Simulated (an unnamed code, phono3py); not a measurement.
# PbS (Galena, Fm-3m): lattice thermal conductivity

Wanted: κ(T), lifetimes and mean free paths for PbS (Galena).

Measurements to reproduce:
- thermal conductivity 2.9 W/m/K near room temperature (given in “Combining the AFLOW GIBBS and Elastic Libraries to efficiently and robustly screen thermo-mechanical properties of solids”, 2017, arXiv:1611.05714)
- thermal conductivity 2.9 W/m/K near room temperature (given in “Predicting the lattice thermal conductivity of solids by solving the Boltzmann transport equation: AFLOW - AAPL an automated, accurate and efficient framework”, 2017, arXiv:1611.05481)

Method: DFT LDA, scalar-relativistic, plane waves, PAW; PAW set soft_1, in the unnamed code.

The database entry behind the starting cell differs from later determinations by our own check (about 0.1 % short), so it need not match the best structure at ambient conditions.

## 1. The starting structure

Symmetry: Fm-3m, No. 225, cubic system. The conventional cell has a = 5.931 Å, b = 5.931 Å, c = 5.931 Å, α = 90.00°, β = 90.00°, γ = 90.00°. Nearest to Pb lie 6 S at 2.97 Å. Nearest to S lie 6 Pb at 2.97 Å. Farther neighbours and most contacts between anions are not listed.

## 2. A first coarse run

A cheap single point shows whether the cell is a metal or an insulator and how far it is from rest; that sets the k-mesh and the occupations of what follows.

Contents of input.yaml:

```yaml
crystal:
  lattice:
    - [0.0, 2.96575, 2.96575]
    - [2.96575, 0.0, 2.96575]
    - [2.96575, 2.96575, 0.0]
  atoms:
    - { symbol: Pb, position: [0.0, 0.0, 0.0] }
    - { symbol: S, position: [0.5, 0.5, 0.5] }
kpoints:
  mp_grid: { grid: [6, 6, 6] }
hamiltonian:
  xc: lda
  pseudopotentials: { kind: paw, paw: { folder: soft_1 }, xc_functional: pbe }
scf:
  occupations: { method: gaussian, width: 0.1 }
  lower_state_search: "off"
output:
  forces: true
  stress: true
  eigenvalues: true
```

Launch:

```sh
dft run input.yaml --threads 8 --pin off --max-ram 19456MiB --backend cpu --events-out ev --progress --plain --runs-dir out
```

Numbers of over 12 decimals in the logs are rounded to 6 here.

Output:

```text
Engine: dft, aarch64-unknown-linux-gnu
Pseudopotentials: kind: paw
Pseudopotential: Pb, paw, valence charge 14, recommended cutoff 420 eV (normal), soft_1/Pb.paw
Pseudopotential: S, paw, valence charge 6, recommended cutoff 420 eV (normal), soft_1/S.paw
Functional definition: SPW92
  exchange = slater_x
  correlation = pw_c
Crystal: 2 atoms, lattice volume = 52.172 Å³
Basis set: ecut = 420 eV, 965 PW (Γ)
Bands: 14, of which v1, the nominal top of the filled ones, is band 10 counted from 1 (9 counted from 0)
Symmetry: 48 space group operations
Space group: Fm-3m (ITA 225), of the structure as read, at distance tolerance 3.7e-5 Å
k-points: 16 of 216
Non-local potential: Pb, projectors of the file, l = 0: 2, l = 1: 2, l = 2: 2, l = 3: 1
Non-local potential: S, projectors of the file, l = 0: 2, l = 1: 2, l = 2: 1
PAW form: soft (Blöchl's): semilocal exchange-correlation on the pseudo side does not see the compensation charge
PAW frozen core: Pb, regenerated for the run's functional, and the local potential with it (the file was generated under x = pbe(κ = 0.804, μ = 0.219515), c = pbe(β = 0.066725))
PAW frozen core: S, regenerated for the run's functional, and the local potential with it (the file was generated under x = pbe(κ = 0.804, μ = 0.219515), c = pbe(β = 0.066725))
PAW one-centre angular grid: Pb, 590 points (default); XC on 64 Gauss nodes
PAW one-centre angular grid: S, 110 points (default); XC on 64 Gauss nodes
Initial density: superposition of atomic densities (chi_scale 0.1, normalization cell, long waves kept (reshape's long-wave potential 0.00 eV rms))
Initial wavefunctions: pseudopotential atomic-orbital guess
Functional: x = slater, c = lda
SCF iter   1: F=—  HF=-12474.976706 eV  |F-HF|=—  |Δ(HF+E_count)|=         —  Δρ=2.78e-2  dr2=8.91e-1  ethr=3.10e-3  ⟨swp⟩=6.5  Hψ=1420  notcnv=0
preconditioner: auto → none  [insulator: Δε(μ)=0.628 eV  Ē_g=15.201 eV  σ=0.100 eV  W_gap=1.00  n_scr=14 (ndim 8)  ℏωp=23.0 eV  f_vac=0.000  D(μ)=0.00/eV (n_scr^D=0)  ε∞_Penn≈3.3]
SCF iter   2: F=—  HF=-12474.762510 eV  |F-HF|=—  |Δ(HF+E_count)|=   2.14e-1  Δρ=1.14e-2  dr2=1.32e-1  ethr=3.10e-3  ⟨swp⟩=2.2  Hψ=414  notcnv=0
SCF iter   3: F=—  HF=-12474.727120 eV  |F-HF|=—  |Δ(HF+E_count)|=   3.54e-2  Δρ=1.61e-3  dr2=1.02e-3  ethr=6.58e-4  ⟨swp⟩=2.4  Hψ=332  notcnv=0
SCF iter   4: F=—  HF=-12474.727003 eV  |F-HF|=—  |Δ(HF+E_count)|=   1.17e-4  Δρ=4.21e-4  dr2=5.10e-5  ethr=5.10e-6  ⟨swp⟩=2.1  Hψ=476  notcnv=0
SCF iter   5: F=—  HF=-12474.726984 eV  |F-HF|=—  |Δ(HF+E_count)|=   1.81e-5  Δρ=1.01e-4  dr2=1.58e-6  ethr=2.55e-7  ⟨swp⟩=2.0  Hψ=382  notcnv=0
SCF iter   6: F=-12474.726985 eV  HF=-12474.726985 eV  |F-HF|=4.30e-8  |Δ(HF+E_count)|=   3.64e-7  Δρ=7.04e-6  dr2=4.24e-8  ethr=5.00e-10  ⟨swp⟩=7.7  Hψ=1253  notcnv=0
SCF 1 converged in 6 iterations: F = -12474.726985 eV  dr2 = 4.24e-8
  greatest PAW one-centre occupation: 0.982 electrons in one spin orbital (limit 2), on the Pb atom at site 0 (counted from 0), in its partial waves of l = 2
SCF converged after 6 iterations
Free energy (F): -12474.726985 eV
Harris-Foulkes:  -12474.726985 eV  (|F-HF|=4.30e-8)
Internal energy: -12474.726486 eV  (E = F + TS)
E sigma→0 (E₀):  -12474.726735 eV
Entropy (-TS):   -0.000499 eV (-0.249 meV/atom)
Fermi energy:    8.342208 eV
--- Per-component energies (eV) ---
  E_band       = -58.356866
  E_kinetic    = 397.269162
  E_local      = -1193.127760  (includes V_loc(G=0)·N_el)
  E_nonlocal   = 344.806414
  E_hartree    = 446.334991
  E_xc         = -293.092729
  E_vxc        = -222.284607  (∫ρ·V_xc dr)
  E_paw        = -10663.635729  (= ΣΔE_a)
  E_vpaw       = -277.695954  (= ΣTr[D̂ρ^β])
  E_aug_tail   = -0.000006  (compensation charges beyond the density's cutoff)
  E_ewald      = -1513.356403
  E_core_change = 0.075574  (= ΣΔE_core)
  E_smearing   = -0.000499  (= −TS)
  E_closure    = -0.000000  (closes the sum)
  Σ components = -12474.726985   (vs F -12474.726985, Δ=0.00e0)
--- Forces (eV/Å), atoms counted from 1 ---
  atom   1  Pb    -0.00000000     0.00000000     0.00000000
  atom   2  S      0.00000000     0.00000000     0.00000000
  max |Σ_I F_I| component: 1.58e-30 eV/Å
--- Stress (GPa, compression-positive) ---
       -2.633105       0.000000      -0.000000
       -0.000000      -2.633105      -0.000000
       -0.000000      -0.000000      -2.633105
  P = ⅓ Tr σ = -2.6331 GPa (-26.331 kbar)
--- Band table (eV; the first three rows and the last of 16) ---
  k-point 0: bands = [... 6 lower, 2.1076, 6.0962, 6.0962, 6.0962, 13.3199, 13.3199, 13.3199, 14.8823]
  k-point 1: bands = [... 6 lower, 1.3699, 6.1717, 6.1717, 6.6210, 11.5280, 12.1413, 12.1413, 14.7867]
  k-point 2: bands = [... 6 lower, 0.0212, 6.3688, 6.3688, 7.4733, 9.5959, 10.6841, 10.6841, 15.4653]
  k-point 15: bands = [... 6 lower, 0.3236, 3.3767, 4.2534, 6.4386, 11.2930, 12.3997, 13.2454, 14.9965]
```

Elapsed: 0.7 s, on 8 threads of Arm Neoverse V2, shared host; peak memory 0.25 GiB.

This step gave:

```
pressure          : -2.633 GPa
volume per atom   : 26.09 Å³/atom
gap on the k-mesh : 0.2394 eV
```

The start is under -2.6 GPa at this level and looks like an insulator or semiconductor on this mesh.

## 3. Finding the static equilibrium

The vibrations must be taken about the equilibrium of this functional, not about the starting cell, so the structure is relaxed.

input.yaml, the sections that differ from step 2:

```yaml
kpoints:
  mp_grid: { grid: [10, 10, 10] }
scf:
  occupations: { method: gaussian, width: 0.01 }
  lower_state_search: "off"
relax:
  adjacent_minimum: "off"
  f_tol: 0.005
  max_steps: 80
  cell: { stress_tol: 0.05 }
# crystal, hamiltonian, output: as in step 2
```

Output:

```text
[...]
Crystal: 2 atoms, lattice volume = 52.172 Å³
Basis set: ecut = 420 eV, 965 PW (Γ)
Bands: 14, of which v1, the nominal top of the filled ones, is band 10 counted from 1 (9 counted from 0)
Symmetry: 48 space group operations
[...]
k-points: 47 of 1000
[...]
SCF iter   1: F=—  HF=-12474.975688 eV  |F-HF|=—  |Δ(HF+E_count)|=         —  Δρ=2.79e-2  dr2=8.99e-1  ethr=3.10e-3  ⟨swp⟩=7.2  Hψ=4354  notcnv=0
[...]
SCF iter   6: F=-12474.724226 eV  HF=-12474.724226 eV  |F-HF|=4.43e-8  |Δ(HF+E_count)|=   3.09e-7  Δρ=6.96e-6  dr2=4.34e-8  ethr=5.00e-10  ⟨swp⟩=7.9  Hψ=3589  notcnv=0
SCF 1 converged in 6 iterations: F = -12474.724226 eV  dr2 = 4.34e-8
[...]
relax step   1: F+E_penalty+E_count = -12474.72422606 eV  Δ(F+E_penalty+E_count) = +0.000e0 eV  max|allowed force component| = 5.226e-30 eV/Å  Δτ_max = 0.0000 Å  P = -2.576 GPa  Ω = 52.172 Å³  (6 SCF iters, dr2 threshold 1.00e-7 eV, accepted)
Crystal: 2 atoms, lattice volume = 48.569 Å³
Basis set: ecut = 420 eV, 941 PW (Γ)
[...]
iter 1 solved again at ethr=9.21e-6 eV; its pass at ethr=3.10e-3 eV (dr2=1.84e-3 eV) is discarded
[...]
SCF iter   6: F=-12474.735592 eV  HF=-12474.735592 eV  |F-HF|=1.16e-10  |Δ(HF+E_count)|=  9.09e-11  Δρ=8.52e-7  dr2=2.11e-10  ethr=3.78e-11  ⟨swp⟩=2.0  Hψ=2041  notcnv=0
SCF 2 converged in 6 iterations: F = -12474.735592 eV  dr2 = 2.11e-10
relax step   2: F+E_penalty+E_count = -12474.73559157 eV  Δ(F+E_penalty+E_count) = -1.137e-2 eV  max|allowed force component| = 3.221e-30 eV/Å  Δτ_max = 0.0000 Å  P = +1.836 GPa  Ω = 48.569 Å³  energy of the carried Pulay correction = +7.280e-4 eV  (6 SCF iters, dr2 threshold 2.00e-7 eV, accepted)
Crystal: 2 atoms, lattice volume = 50.006 Å³
[...]
SCF iter   6: F=-12474.743166 eV  HF=-12474.743166 eV  |F-HF|=2.36e-11  |Δ(HF+E_count)|=  3.84e-10  Δρ=3.43e-7  dr2=3.53e-11  ethr=6.81e-12  ⟨swp⟩=2.0  Hψ=2021  notcnv=0
SCF 3 converged in 6 iterations: F = -12474.743166 eV  dr2 = 3.53e-11
relax step   3: F+E_penalty+E_count = -12474.74316587 eV  Δ(F+E_penalty+E_count) = -7.574e-3 eV  max|allowed force component| = 2.432e-30 eV/Å  Δτ_max = 0.0000 Å  P = -0.065 GPa  Ω = 50.006 Å³  energy of the carried Pulay correction = +4.315e-4 eV  (6 SCF iters, dr2 threshold 2.00e-7 eV, accepted)
[...]
relax step   4: F+E_penalty+E_count = -12474.74318646 eV  Δ(F+E_penalty+E_count) = -2.059e-5 eV  max|allowed force component| = 9.203e-30 eV/Å  Δτ_max = 0.0000 Å  P = +0.001 GPa  Ω = 49.955 Å³  energy of the carried Pulay correction = +4.418e-4 eV  (6 SCF iters, dr2 threshold 1.07e-8 eV, accepted)
[...]
SCF iter   6: F=-12474.742767 eV  HF=-12474.742767 eV  |F-HF|=1.82e-12  |Δ(HF+E_count)|=  3.64e-12  Δρ=1.45e-8  dr2=1.34e-13  ethr=1.00e-12  ⟨swp⟩=5.0  Hψ=2786  notcnv=0
SCF 5 converged in 6 iterations: F = -12474.742767 eV  dr2 = 1.34e-13
relax step   5: F+E_penalty+E_count = -12474.74276666 eV  Δ(F+E_penalty+E_count) = +4.198e-4 eV  max|allowed force component| = 1.473e-29 eV/Å  Δτ_max = 0.0000 Å  P = -0.003 GPa  Ω = 49.955 Å³  stress off target by 3.25e-3 GPa  SCF on the basis re-selected at this cell (its energy is not comparable with the rows above)  (6 SCF iters)
basis re-selected at this cell: Δ(F+E_penalty+E_count) = +4.198e-4 eV, ΔP = -0.004 GPa vs the last step (what re-selecting the basis moved, of the pressure what is left beyond the Pulay correction that the steps carried, after the strain that the cell walked since its last selection, with what the two solves' SCF thresholds leave and, on support functions, any second-order correction that the steps lacked; it is no m [...]
SCF converged after 6 iterations
Free energy (F): -12474.742767 eV
[...]
Internal energy: -12474.742767 eV  (E = F + TS)
E sigma→0 (E₀):  -12474.742767 eV
Fermi energy:    9.020118 eV
[...]
--- Stress (GPa, compression-positive) ---
       -0.003249      -0.000000      -0.000000
       -0.000000      -0.003249      -0.000000
       -0.000000      -0.000000      -0.003249
  P = ⅓ Tr σ = -0.0032 GPa (-0.032 kbar)
--- Band table (eV; the first three rows and the last of 47) ---
  k-point 0: bands = [... 6 lower, 2.8976, 6.5877, 6.5877, 6.5877, 14.1542, 14.1542, 14.1542, 15.4778]
  k-point 1: bands = [... 6 lower, 2.5500, 6.6178, 6.6178, 6.8512, 13.1976, 13.5552, 13.5552, 15.4597]
  k-point 2: bands = [... 6 lower, 1.7491, 6.7057, 6.7057, 7.4063, 11.7931, 12.5181, 12.5181, 15.4660]
  k-point 46: bands = [... 6 lower, 0.7649, 3.8822, 4.4495, 7.4867, 11.4212, 13.2152, 13.8316, 16.2788]
--- Relaxed structure (4 steps of the walk, 4 accepted, 1 SCFs on fresh bases) ---
  F+E_penalty+E_count = -12474.74276666 eV   max|allowed force component| = 1.473e-29 eV/Å   (the final SCF, on the basis selected at the relaxed cell)
  cell:  # Å, volume = 49.9553 Å³
    - [0, 2.923147, 2.923147]
    - [2.923147, 0, 2.923147]
    - [2.923147, 2.923147, 0]
  atoms:
    - { symbol: Pb, position: [0, 0, 0] }
    - { symbol: S, position: [0.500000, 0.500000, 0.500000] }
```

The job ended after 1.7 s (8 threads; peak memory 0.27 GiB; 10 s of CPU time).

The steps of the relaxation:

```csv
step,energy less that of the first step (eV),largest force component (eV/Å),pressure (GPa),volume (Å³)
1,0.0000,0.0000,-2.58,52.17
2,-0.0114,0.0000,1.84,48.57
3,-0.0189,0.0000,-0.07,50.01
4,-0.0190,0.0000,0.00,49.96
5*,-0.0185,0.0000,0.00,49.96
```

Relaxation steps marked * repeat the geometry before them on a plane-wave basis chosen anew for their cell, so energy and pressure can jump there.

The run keeps the 48 symmetry operations that it works with, so distortions that break them were not tested.

```csv
"conventional cell, symmetrised",before,after,change
a (Å),5.931,5.846,-1.4 %
b (Å),5.931,5.846,-1.4 %
c (Å),5.931,5.846,-1.4 %
volume (Å³/atom),26.09,24.98,-4.2 %
```

The relaxed structure:

```cif
data_structure
_symmetry_space_group_name_H-M 'P 1'
_symmetry_Int_Tables_number 1
_cell_length_a 4.1340
_cell_length_b 4.1340
_cell_length_c 4.1340
_cell_angle_alpha 60.000
_cell_angle_beta 60.000
_cell_angle_gamma 60.000
_cell_volume 49.96
loop_
_atom_site_label
_atom_site_type_symbol
_atom_site_fract_x
_atom_site_fract_y
_atom_site_fract_z
_atom_site_occupancy
Pb1 Pb 0.00000 0.00000 0.00000 1
S2 S 0.50000 0.50000 0.50000 1
```

This step gave:

* pressure: -0.003249 GPa
* volume per atom: 24.98 Å³/atom
* gap on the k-mesh: 0.07230 eV

The relaxation ends with a pressure of 0.00 GPa.

## 4. Tight relaxation

The thresholds are tightened for a last relaxation ahead of the phonons, and where mesh or smearing change with them the cell follows.

input.yaml, the sections that differ from step 3:

```yaml
crystal:
  lattice:
    - [0.0, 2.9231465169, 2.9231465169]
    - [2.9231465169, 0.0, 2.9231465169]
    - [2.9231465169, 2.9231465169, 0.0]
  atoms:
    - { symbol: Pb, position: [0.0, 0.0, 0.0] }
    - { symbol: S, position: [0.5, 0.5, 0.5] }
kpoints:
  mp_grid: { grid: [12, 12, 12] }
relax:
  adjacent_minimum: "off"
  f_tol: 0.001
  max_steps: 60
  cell: { stress_tol: 0.01 }
# hamiltonian, scf, output: as in step 3
```

Output:

```text
[...]
Crystal: 2 atoms, lattice volume = 49.955 Å³
Basis set: ecut = 420 eV, 941 PW (Γ)
Bands: 14, of which v1, the nominal top of the filled ones, is band 10 counted from 1 (9 counted from 0)
Symmetry: 48 space group operations
[...]
k-points: 72 of 1728
[...]
k-point 71: bands = [... 6 lower, 0.7003, 4.1554, 4.1554, 7.8581, 10.9790, 13.5209, 13.5209, 17.0726]
--- Relaxed structure (1 steps of the walk, 1 accepted, 1 SCFs on fresh bases) ---
[...]
cell:  # Å, volume = 49.9553 Å³
    - [0.0, 2.9231465169, 2.9231465169]
    - [2.9231465169, 0.0, 2.9231465169]
    - [2.9231465169, 2.9231465169, 0.0]
  atoms:
    - { symbol: Pb, position: [0.0, 0.0, 0.0] }
    - { symbol: S, position: [0.5, 0.5, 0.5] }
[key lines of the parts left out:]
SCF converged after 9 iterations
Free energy (F): -12474.742618 eV
Fermi energy:    9.020206 eV
P = ⅓ Tr σ = -0.0018 GPa (-0.018 kbar)
```

The job ended after 1.1 s (8 threads; peak memory 0.32 GiB; 6.5 s of CPU time).

Little changed from the start: no atom moved by 0.005 Å and no cell edge by 0.1 %.

This step gave:

```yaml
pressure: -0.001839 GPa
gap_on_the_k_mesh: 0.07218 eV
```

The residual pressure is -0.0018 GPa, small enough for phonons.

## 5. An input with a fault

This input was changed on purpose, to see how the program answers.

input.yaml, the sections that differ from step 4:

```yaml
scf:
  occupations: { method: gaussian, width: 0.01 }
  lower_state_search: "off"
  max_iter: 80
output:
  eigenvalues: true
phonons:
  supercell: [2, 2, 2]
  dielectric: false
  lattice_thermal_conductivity:
    qmesh: [9, 9, 9]
    temperatures: [300]
    isotope_mass_variance:
      - { species: Pb, variance: 1.944e-05 }
      - { species: S, variance: 0.0001651 }
# crystal, kpoints, hamiltonian: as in step 4
# relax: removed
```

Output:

```text
Error: invalid value for `phonons.lattice_thermal_conductivity`: set without third_order — the Boltzmann solve scatters phonons through the third-order force constants, which that block's batch computes; add phonons.third_order (supercell and pair_cutoff), or remove lattice_thermal_conductivity
```

The job ended after 0.01 s (8 threads; peak memory 0.023 GiB).

The input was rejected at the start.

The program's message: “Error: invalid value for `phonons.lattice_thermal_conductivity`: set without third_order — the Boltzmann solve scatters phonons through the third-order force constants, which that block's batch comput …”

The fault put into the input: a conductivity without third-order constants.

(Continued in part 2 of 2.)

[Logs are printed without paths, hosts, clocks, repeated set-up lines and the standing remarks that a program may print on its own settings, such as how far it seeks lower states.]

[Hosts, paths, dates, database ids (printed as entryN), source tags and the programs' standing remarks are cut or masked in the printed files.]

[A step with changed settings may run another functional than the one named; its input shows which.]
